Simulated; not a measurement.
## Quasiparticle gap of PbSe (Clausthalite)

How far does one-shot GW move the PBE gap of PbSe (Clausthalite)?

Calculated with an electronic-structure code; PBE, then G0W0 on it, plane waves, PAW.

### 1. Set-up

The structure is cubic, space group Fm-3m (No. 225). Conventional cell: a = 6.121 Å, b = 6.121 Å, c = 6.121 Å, α = 90.00°, β = 90.00°, γ = 90.00°. Nearest to Pb lie 6 Se at 3.06 Å. Nearest to Se lie 6 Pb at 3.06 Å. Farther neighbours and most contacts between anions are not listed.

The cell and positions come from the Crystallography Open Database and are kept as given unless a step says otherwise. Spin-orbit coupling is left out unless a step names it.

### 2. The PBE band structure

The cheap functional maps the bands first; the places of the edges decide which points the dearer methods must see.

This step: DFT, PBE, plane waves, PAW; PAW set soft_1.

input.yaml

```yaml
crystal:
  lattice:
    - [0.0, 3.06065, 3.06065]
    - [3.06065, 0.0, 3.06065]
    - [3.06065, 3.06065, 0.0]
  atoms:
    - { symbol: Pb, position: [0.0, 0.0, 0.0] }
    - { symbol: Se, position: [0.5, 0.5, 0.5] }
kpoints:
  mp_grid: { grid: [6, 6, 6] }
  band_path:
    path:
      - [[0.0, 0.0, 0.0], [0.5, 0.0, 0.5], [0.625, 0.25, 0.625]]
      - [[0.375, 0.375, 0.75], [0.0, 0.0, 0.0], [0.5, 0.5, 0.5], [0.5, 0.25, 0.75], [0.5, 0.0, 0.5]]
    npoints: 10
hamiltonian:
  xc: pbe
  pseudopotentials: { kind: paw, paw: { folder: soft_1 } }
scf:
  occupations: { method: fermi_dirac, width: 0.02 }
  n_extra_bands: 4
output:
  eigenvalues: true
  write_density: true
  write_potential: true
  elf: true
  volumetric_format: npy
```

Run with:

```sh
$ dft run input.yaml --threads 3 --pin off --max-ram 92160MiB --backend cuda --events-out ev --progress --plain --runs-dir out --devices 1 --max-vram 13GiB
```

Numbers of over 12 decimals in the logs are rounded to 6 here.

Log:

```text
scf.n_extra_bands = 4 over 15 filled bands (N_el = 30.0): the run solves 19 bands
GPUs: using 1 of 1 available (devices: 1).
Engine: dft, x86_64-unknown-linux-gnu
Pseudopotentials: kind: paw
Pseudopotential: Pb, paw, valence charge 14, recommended cutoff 420 eV (normal), soft_1/Pb.paw
Pseudopotential: Se, paw, valence charge 16, recommended cutoff 420 eV (normal), soft_1/Se.paw
Functional definition: PBE
  parameter kappa = 0.804
  parameter beta = 0.066725
  exchange = pbe_x(kappa = kappa, mu = beta*pi^2/3)
  correlation = pbe_c(beta = beta)
device memory: the entry about to start is reckoned to put 0.8 GiB on a device that reports 51.1 GiB free (of which the cap on the GPU budget leaves the run 13.0 GiB)
GPU FFT provider: cuFFT
GPU libraries: cuBLAS 13.8.2, cuFFT 12.4.0, cuSOLVER 12.3.4
Crystal: 2 atoms, lattice volume = 57.342 Å³
Basis set: ecut = 420 eV, 1139 PW (Γ)
Bands: 19, of which v1, the nominal top of the filled ones, is band 15 counted from 1 (14 counted from 0)
Symmetry: 48 space group operations
Space group: Fm-3m (ITA 225), of the structure as read, at distance tolerance 3.9e-5 Å
k-points: 16 of 216
Non-local potential: Pb, projectors of the file, l = 0: 2, l = 1: 2, l = 2: 2, l = 3: 1
Non-local potential: Se, projectors of the file, l = 0: 2, l = 1: 2, l = 2: 3, l = 3: 1
PAW form: soft (Blöchl's): semilocal exchange-correlation on the pseudo side does not see the compensation charge
PAW one-centre angular grid: Pb, 590 points (default); XC on 64 Gauss nodes
PAW one-centre angular grid: Se, 590 points (default); XC on 64 Gauss nodes
Initial density: superposition of atomic densities (chi_scale 0.1, normalization cell, long waves kept (reshape's long-wave potential 0.00 eV rms))
Initial wavefunctions: pseudopotential atomic-orbital guess
GPU buffer pool allocated for 27000 grid points (all kernels)
GPU transforms: local potential and band sums: pruned to the plane-wave sphere, on 30×30×30
Functional: x = pbe(κ = 0.804, μ = 0.219515), c = pbe(β = 0.066725)
SCF iter   1: F=—  HF=-17379.122015 eV  |F-HF|=—  |Δ(HF+E_count)|=         —  Δρ=2.11e-2  dr2=4.02e-1  ethr=3.10e-3  ⟨swp⟩=6.8  Hψ=1567  notcnv=0
preconditioner: auto → none  [insulator: Δε(μ)=0.450 eV  Ē_g=15.256 eV  σ=0.020 eV  W_gap=1.00  n_scr=14 (ndim 8)  ℏωp=21.9 eV  f_vac=0.000  D(μ)=0.00/eV (n_scr^D=0)  ε∞_Penn≈3.1]
SCF iter   2: F=—  HF=-17379.054235 eV  |F-HF|=—  |Δ(HF+E_count)|=   6.78e-2  Δρ=1.07e-2  dr2=1.01e-1  ethr=1.34e-3  ⟨swp⟩=2.0  Hψ=493  notcnv=0
SCF iter   3: F=—  HF=-17379.035382 eV  |F-HF|=—  |Δ(HF+E_count)|=   1.89e-2  Δρ=1.23e-3  dr2=7.21e-4  ethr=3.37e-4  ⟨swp⟩=2.6  Hψ=444  notcnv=0
SCF iter   4: F=—  HF=-17379.034985 eV  |F-HF|=—  |Δ(HF+E_count)|=   3.97e-4  Δρ=3.54e-4  dr2=2.28e-5  ethr=2.40e-6  ⟨swp⟩=2.0  Hψ=735  notcnv=0
SCF iter   5: F=—  HF=-17379.035068 eV  |F-HF|=—  |Δ(HF+E_count)|=   8.26e-5  Δρ=8.55e-5  dr2=2.19e-6  ethr=7.61e-8  ⟨swp⟩=2.0  Hψ=545  notcnv=0
SCF iter   6: F=—  HF=-17379.035070 eV  |F-HF|=—  |Δ(HF+E_count)|=   1.97e-6  Δρ=2.45e-5  dr2=1.11e-7  ethr=7.31e-9  ⟨swp⟩=2.0  Hψ=544  notcnv=0
SCF iter   7: F=-17379.035070 eV  HF=-17379.035070 eV  |F-HF|=8.01e-9  |Δ(HF+E_count)|=   5.93e-7  Δρ=3.35e-6  dr2=3.11e-9  ethr=3.33e-10  ⟨swp⟩=3.2  Hψ=1063  notcnv=0
SCF 1 converged in 7 iterations: F = -17379.035070 eV  dr2 = 3.11e-9
  greatest PAW one-centre occupation: 1.000 electrons in one spin orbital (limit 2), on the Se atom at site 1 (counted from 0), in its partial waves of l = 2
device memory: the entry about to start is reckoned to put 1.1 GiB on a device that reports 49.3 GiB free (of which the cap on the GPU budget leaves the run 13.0 GiB)
NSCF: frozen V_eff on 62 k-points, pencils in batches of 32, up to order 84
SCF converged after 7 iterations
Free energy (F): -17379.035070 eV
Harris-Foulkes:  -17379.035070 eV  (|F-HF|=8.01e-9)
Internal energy: -17379.035063 eV  (E = F + TS)
E sigma→0 (E₀):  -17379.035066 eV
Entropy (-TS):   -0.000008 eV (-0.004 meV/atom)
Fermi energy:    9.102290 eV
--- Per-component energies (eV) ---
  E_band       = -427.306353
  E_kinetic    = 402.966832
  E_local      = -3718.723924  (includes V_loc(G=0)·N_el)
  E_nonlocal   = -49.222934
  E_hartree    = 1810.638041
  E_xc         = -292.071255
  E_vxc        = -229.618958  (∫ρ·V_xc dr)
  E_paw        = -12520.914192  (= ΣΔE_a)
  E_vpaw       = -453.982108  (= ΣTr[D̂ρ^β])
  E_aug_tail   = -0.000372  (compensation charges beyond the density's cutoff)
  E_ewald      = -3011.707258
  E_smearing   = -0.000008  (= −TS)
  E_closure    = 0.000000  (closes the sum)
  Σ components = -17379.035070   (vs F -17379.035070, Δ=0.00e0)
--- Band table (eV; the first three rows and the last of 16) ---
  k-point 0: bands = [... 11 lower, 2.6507, 7.0756, 7.0756, 7.0756, 13.6721, 13.6721, 13.6721, 15.4801]
  k-point 1: bands = [... 11 lower, 1.9935, 7.1483, 7.1483, 7.5270, 12.0901, 12.6210, 12.6210, 15.2814]
  k-point 2: bands = [... 11 lower, 0.7865, 7.3445, 7.3445, 8.2829, 10.3005, 11.2414, 11.2414, 16.0478]
  k-point 15: bands = [... 11 lower, 1.0770, 4.3287, 5.1800, 7.3206, 11.9140, 13.3348, 14.4457, 15.5146]
```

The job ended after 7.7 s (1 × NVIDIA H100 80GB HBM3 (shared by 6 runs) with 3 threads of AMD EPYC 7R13 (Zen 3), shared host; peak memory 0.89 GiB).

This step gave:

```
filled bands         : 15
gap                  : 0.2953 eV
valence top at       : L
conduction bottom at : L
least direct gap     : 0.2953 eV
```

The gap is direct, at (0.500, 0.500, 0.500).

Electronic bands along the path, in eV, zero at the top of the highest nominally filled band:

```csv
point,band 12,band 13,band 14,band 15,band 16,band 17,band 18,band 19
Γ,-6.30,-1.88,-1.88,-1.88,4.72,4.72,4.72,6.53
halfway,-7.37,-2.60,-2.60,-1.63,2.40,4.55,4.76,4.76
X,-7.38,-4.98,-3.23,-3.23,3.70,5.61,5.61,6.05
halfway,-7.60,-4.88,-3.10,-2.99,3.85,5.10,5.34,5.88
U,-8.04,-4.58,-2.73,-2.40,3.39,4.02,5.44,5.83
jump to K,-8.04,-4.58,-2.73,-2.40,3.39,4.02,5.44,5.83
halfway,-7.80,-2.89,-1.38,-0.43,1.26,2.18,4.20,7.16
Γ,-6.30,-1.88,-1.88,-1.88,4.72,4.72,4.72,6.53
halfway,-7.57,-1.72,-1.72,-1.05,2.16,2.92,2.92,6.54
L,-8.80,-1.47,-1.47,0.00,0.30,1.70,1.70,8.55
halfway,-8.47,-3.25,-2.87,-0.82,1.40,3.43,4.11,7.63
W,-8.01,-4.23,-4.23,-0.80,1.90,4.95,4.95,7.73
halfway,-7.73,-4.78,-3.56,-2.24,3.83,4.12,5.72,6.14
X,-7.38,-4.98,-3.23,-3.23,3.70,5.61,5.61,6.05
```

The electronic bands as a text plot (rows in eV, shown from -8.0 to 4.8 only):

```
    4.5 |+++++++++      ++   +++  ++++++++             ++   +++
    4.0 | +      ++++ +++ +     ++  +    ++           ++      +++
    3.4 |  +    +    +   +++      +++     ++         ++      +
    2.9 |                  ++     ++       ++       ++      +
    2.4 |   +  +            +++ ++          +++    ++
    1.8 |    ++                + +           + +++++    ++++
    1.3 |                    ++++             +      +++
    0.8 |                                      +   ++
    0.2 |                                       +++
   -0.3 |                      **              ** **
   -0.8 |   ***              **  *          ***     ********
   -1.4 |  *                *  ******     **  *****         *
   -1.9 |***   *           ****     **********    ***        *
   -2.4 |   *****        ***     ***                **        *
   -2.9 |       ***** *****     *                    **        **
   -3.5 |        *   *       ***                      ***    ****
   -4.0 |         **        *                           *****
   -4.5 |           *   ****                               ***
   -5.1 |            ***                                      ***
   -5.6 |
   -6.1 |**                           ***
   -6.7 |  **                       **   **
   -7.2 |    ***    ***          ***       *                   **
   -7.7 |       ****   ***      *           **              ***
         Γ           X  U|K            Γ         L        W     X
```

Valence density in the ac plane of the conventional cell at fractional y = 0.000, with atoms of Pb and Se within 0.2 Å of it. It is the smooth field of the valence electrons, not physical close to the nuclei.

Values in e/Å³, 9 rows by 16 columns, each cell a mean:
```
 5  3  1  0  0  0  1  9 14  3  1  0  0  0  2  4
 1  0  0  0  0  0  0  0  0  0  0  0  0  0  0  1
 0  0  0  0  0  0  0  0  0  0  0  0  0  0  0  0
 5  1  0  0  0  0  1  3  3  2  1  0  0  0  1  3
34  6  1  0  0  1  3  6  7  4  1  0  0  1  2 20
 2  1  0  0  0  0  1  2  2  1  0  0  0  0  1  1
 0  0  0  0  0  0  0  0  0  0  0  0  0  0  0  0
 1  1  0  0  0  0  0  1  1  1  0  0  0  0  0  1
 6  4  1  0  0  0  2 15 26  5  1  0  0  1  2  5
```
Columns run along a (6.1 Å), rows up along c (6.1 Å), edges of the conventional cell, whose origin can differ from the input's. Atoms in or near the plane, at fractional coordinates: Pb at (0.00, 0.00), Pb at (0.50, 0.50), Se at (0.50, 0.00), Se at (0.00, 0.50).

ELF in the ac plane of the conventional cell at fractional y = 0.000, with atoms of Pb and Se within 0.2 Å of it. It is the smooth field of the valence electrons, not physical close to the nuclei.

Ten even steps from '0' (0.02) to '9' (0.77), each cell a mean:
```
02534897359953441
35533799899942454
54311589999631244
32210245665310123
65420122332101345
99841134444213699
89973355445425999
37983352014436995
16983451004436983
68973353125425997
99962245555324899
88631123433112578
43210123333100134
33211367887421133
55422699999842355
24533898679952452
02534896138963530
```
Columns run along a (6.1 Å), rows up along c (6.1 Å), edges of the conventional cell, whose origin can differ from the input's. Atoms in or near the plane, at fractional coordinates: Pb at (0.00, 0.00), Pb at (0.50, 0.50), Se at (0.50, 0.00), Se at (0.00, 0.50).

### 3. G0W0 on the 4×4×4 mesh

Now the one-shot GW correction: screening in the RPA, then the self-energy of the levels asked for. This step takes PAW set soft_1 files.

This step: G0W0 on PBE, plane waves, PAW; PAW set soft_1.

input.yaml, the sections that differ from step 2:

```yaml
kpoints:
  mp_grid: { grid: [4, 4, 4] }
scf:
  occupations: { method: fixed }
gw:
  n_empty_bands: 368
  ecut_chi: 200.0
  qp_bands: [v2, c2]
  qp_kpoints: band_edges
  screening: { model: contour_deformation }
# crystal, hamiltonian: as in step 2
# output: removed
```

Log:

```text
GPUs: using 1 of 1 available (devices: 1).
[...]
GPU FFT provider: cuFFT
GPU libraries: cuBLAS 13.8.2, cuFFT 12.4.0, cuSOLVER 12.3.4
Crystal: 2 atoms, lattice volume = 57.342 Å³
Basis set: ecut = 420 eV, 1139 PW (Γ)
Bands: 19, of which v1, the nominal top of the filled ones, is band 15 counted from 1 (14 counted from 0)
Symmetry: 48 space group operations
[...]
k-points: 8 of 64
[...]
GPU buffer pool allocated for 27000 grid points (all kernels)
[...]
SCF iter   1: F=—  HF=-17379.111915 eV  |F-HF|=—  |Δ(HF+E_count)|=         —  Δρ=2.11e-2  dr2=4.02e-1  ethr=3.10e-3  ⟨swp⟩=5.1  Hψ=627  notcnv=0  defer=11
[...]
SCF iter   7: F=-17379.022192 eV  HF=-17379.022192 eV  |F-HF|=5.06e-9  |Δ(HF+E_count)|=   1.09e-7  Δρ=3.91e-6  dr2=7.74e-9  ethr=3.33e-10  ⟨swp⟩=4.5  Hψ=709  notcnv=0
SCF 1 converged in 7 iterations: F = -17379.022192 eV  dr2 = 7.74e-9
[...]
NSCF: frozen V_eff on 8 k-points
the band table was solved once the SCF had ended and its energy, with any forces and stress, was formed, with the checks that follow a solve (809 applications of the Hamiltonian). They found nothing against the state; the energy, forces and stress were not computed again (output.eigenvalues in the input reference)
[...]
G₀W₀ screening: q 1/8
[... further progress lines ...]
[...]
SCF converged after 7 iterations
Free energy (F): -17379.022192 eV
[...]
Internal energy: -17379.022192 eV  (E = F + TS)
E sigma→0 (E₀):  -17379.022192 eV
Fermi energy:    8.952970 eV
[...]
--- Band table (eV; the first three rows and the last of 8) ---
  k-point 0: bands = [... 11 lower, 2.6486, 7.0751, 7.0751, 7.0751, 13.6708, 13.6708, 13.6708, 15.4792]
  k-point 1: bands = [... 11 lower, 1.3844, 7.2357, 7.2357, 7.9069, 11.1170, 11.8727, 11.8727, 15.4851]
  k-point 2: bands = [... 11 lower, 0.1519, 7.4827, 7.4827, 8.9530, 9.2475, 10.6578, 10.6578, 17.4956]
  k-point 7: bands = [... 11 lower, 0.9390, 4.7249, 4.7249, 8.1583, 10.8488, 13.9029, 13.9029, 16.6873]
--- G₀W₀: contour deformation, 8 samples at zero and on the imaginary axis and 1 off it, 64 q-points, 368 empty bands' worth ---
  eigenvalues of the whole cell's RPA ε∞ on this k-mesh (on a slab, of 1 + 4πα/V) = 108.1141, 108.1141, 108.1141; static W/v taken at q = 0 is 0.009249
  bands read: the sum over 383 bands ends inside a degenerate multiplet in 2 slots, whose members it reads at an even weight; the widest, k=1: bands 383 to 384 (counted from 1) at 1/2 each
  gw.qp_kpoints: band_edges: 3 of 8 stored k-points solved, in 1 pass; an edge of the gap read off the rows below is read off those points alone
    valence top: of the k-points left out ik 1 came nearest to being solved in a further pass, in band 15 (counted from 1, as in the quasiparticle table): it holds the edge there only if its correction is more favourable than any solved in that band by at least 1.039 eV; those differ by 0.017 eV
    conduction bottom: of the k-points left out ik 1 came nearest to being solved in a further pass, in band 16 (counted from 1, as in the quasiparticle table): it holds the edge there only if its correction is more favourable than any solved in that band by at least 1.869 eV; those differ by 0.095 eV
  `?` marks the rows in doubt; gw_qp.tsv's column doubts and the gw_qp event give each row's grounds
    ik  band        ε_KS         Σx   Σc(E_QP)       V_xc       Z   E_QP_lin       E_QP  E_QP is
     2    14      7.4827   -17.3002     2.0092   -14.7993  0.6951     6.9325     6.9910  root ?
     2    15      8.9530   -17.0349     0.6369   -15.9273  0.7239     8.4333     8.4823  root ?
     2    16      9.2475    -8.0201    -3.4998   -11.2887  0.7449     9.0199     9.0163  root
     2    17     10.6578    -8.3783    -3.7176   -11.9361  0.7352    10.5001    10.4980  root
     5    14      7.3413   -16.9308     1.9797   -14.4646  0.6943     6.7982     6.8548  root ?
     5    15      8.1860   -15.9379     0.8782   -14.5966  0.7160     7.6788     7.7229  root ?
     5    16     10.3407    -9.5875    -3.5671   -12.9489  0.7414    10.1366    10.1350  root
     5    17     11.1384    -9.0292    -3.8047   -12.6959  0.7258    11.0023    11.0005  root
     7    14      4.7249   -15.6342     3.1349   -12.0609  0.6393     4.2533     4.2864  root ?
     7    15      8.1583   -17.3082     1.3912   -15.4367  0.7099     7.6244     7.6779  root ?
     7    16     10.8488    -8.6563    -3.8823   -12.4022  0.7309    10.7140    10.7124  root
     7    17     13.9029    -8.2665    -4.8196   -12.9111  0.6927    13.7313    13.7280  root
```

Elapsed: 18 s, on 1 × NVIDIA H100 80GB HBM3 (shared by 6 runs) with 3 threads; peak memory 1.3 GiB; 23 s of CPU time.

This step gave:

```yaml
bands_summed: 383
rpa_eps_infinity_on_this_mesh_eigenvalues: 108.1, 108.1, 108.1
plane_waves_in_the_screening_matrix: 339
q_points_in_the_mesh: 64
g0w0_gap_on_the_mesh: 0.5340 eV
k_of_the_valence_top: 0, 0, -0.5
k_of_the_conduction_bottom: 0, 0, -0.5
starting_gap_on_the_mesh: 0.2946 eV
z_at_the_valence_top: 0.7239
z_at_the_conduction_bottom: 0.7449
least_direct_g0w0_gap_on_the_computed_points: 0.5340 eV
```

The gap on the mesh goes from 0.29 eV to 0.53 eV, a correction of +0.24 eV. The program marks an edge row as in doubt. Between the two edge states, bare exchange in place of the xc potential would open the gap by 4.38 eV, and correlation takes back 4.14 eV.

Limits: finite bands, cutoff and mesh; model gap, bands may invert with spin-orbit coupling; screening runs away on this mesh; no spin-orbit coupling; coarse k mesh. v1 is the top filled band, c1 the lowest empty one. The levels before and after the correction (eV, zero at the valence-band top of each column):

```csv
,conduction bottom,valence top
Kohn-Sham,0.29,0.00
G0W0,0.53,0.00
```

```csv
,level,occupation,energy (eV)
Kohn-Sham,(0 0 -0.5) v2,2,-1.470
Kohn-Sham,(0 0 -0.5) v1,2,0.000
Kohn-Sham,(0 0 -0.5) c1,0,0.295
Kohn-Sham,(0 0 -0.5) c2,0,1.705
G0W0,(0 0 -0.5) v2,2,-1.491
G0W0,(0 0 -0.5) v1,2,0.000
G0W0,(0 0 -0.5) c1,0,0.534
G0W0,(0 0 -0.5) c2,0,2.016
```

Mean over the mesh in bins of 0.25 1/Å. Static inverse dielectric function, diagonal against length of q+G:

```csv
length of q+G (Å⁻¹),"static inverse dielectric function, diagonal"
0.47,0.142
0.81,0.248
1.25,0.397
1.54,0.490
1.78,0.558
2.01,0.619
2.54,0.733
2.75,0.769
3.01,0.806
3.50,0.865
3.75,0.891
4.01,0.911
4.22,0.924
4.77,0.949
5.01,0.957
5.25,0.963
5.76,0.974
6.00,0.978
6.26,0.982
6.51,0.985
6.99,0.989
7.17,0.991
```

(Continued in part 2 of 2.)

[Paths, hosts, dates, memory and timing lines, banners, echoed tables and standing remarks are left out of the program output.]

[Logs are printed without paths, hosts, clocks, repeated set-up lines and the standing remarks that a program may print on its own settings, such as how far it seeks lower states.]

[Runs of the session that timed out or met a known fault of the program may be left out.]

[Cells called generated may have been cut or substituted from an entry of the Crystallography Open Database or the Materials Project.]

[Hosts, paths, dates, database ids (printed as entryN), source tags and the programs' standing remarks are cut or masked in the printed files.]
